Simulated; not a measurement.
Entries from a set of simulations; values are calculated unless marked as measured.

```json
{"subject": "GaP: electron–phonon couplings between band-edge states", "lattice_ang": [[0.0, 2.7252, 2.7252], [2.7252, 0.0, 2.7252], [2.7252, 2.7252, 0.0]], "atoms": [["Ga", 0.0, 0.0, 0.0], ["P", 0.75, 0.75, 0.75]], "method": "DFT LDA, scalar-relativistic, plane waves, norm-conserving pseudopotentials", "program": "unnamed code", "settings_of_one_run": "cutoff 1088.46 eV, 10×10×10 k-mesh, Fermi-Dirac occupations, smearing width 0.03 eV, window half width 1.75 eV", "cost": "3 runs, 7.4 min in all on 4 threads of Arm Neoverse V2, shared host (the runs of this entry)", "notes": "The program’s warnings: eigensolver not converged. Spin–orbit coupling is left out, which can shift and split bands of the heavier elements. The cell is held at the given size, where this functional leaves a pressure of -2.9 GPa; gaps, masses and elastic constants belong to that cell.", "results": {"conduction_band_g_process_to_the_opposite_valley_optical_mode_at_376_cm_minus1": "|D| = 4.98 eV/Å, |g| = 105 meV", "conduction_band_f_process_to_a_valley_on_another_axis_optical_mode_at_370_cm_minus1": "|D| = 4.9 eV/Å, |g| = 104 meV", "conduction_band_from_gamma_x_at_0p80_to_l_optical_mode_at_337_cm_minus1": "|D| = 3.21 eV/Å, |g| = 71.4 meV", "valence_band_within_the_gamma_valley_optical_mode_at_350_cm_minus1": "|D| = 3.17 eV/Å, |g| = 69.4 meV", "conduction_band_f_process_to_a_valley_on_another_axis_acoustic_mode_at_225_cm_minus1": "|D| = 2.8 eV/Å, |g| = 76.6 meV", "conduction_band_from_gamma_x_at_0p80_to_gamma_acoustic_mode_at_226_cm_minus1": "|D| = 2.16 eV/Å, |g| = 58.8 meV"}}
```

[Launcher and loader lines and one remark on files are left out of these logs.]

[Logs are printed without paths, hosts, clocks, repeated set-up lines and the standing remarks that a program may print on its own settings, such as how far it seeks lower states.]

[Hosts, paths, dates, database ids (printed as entryN), source tags and the programs' standing remarks are cut or masked in the printed files.]
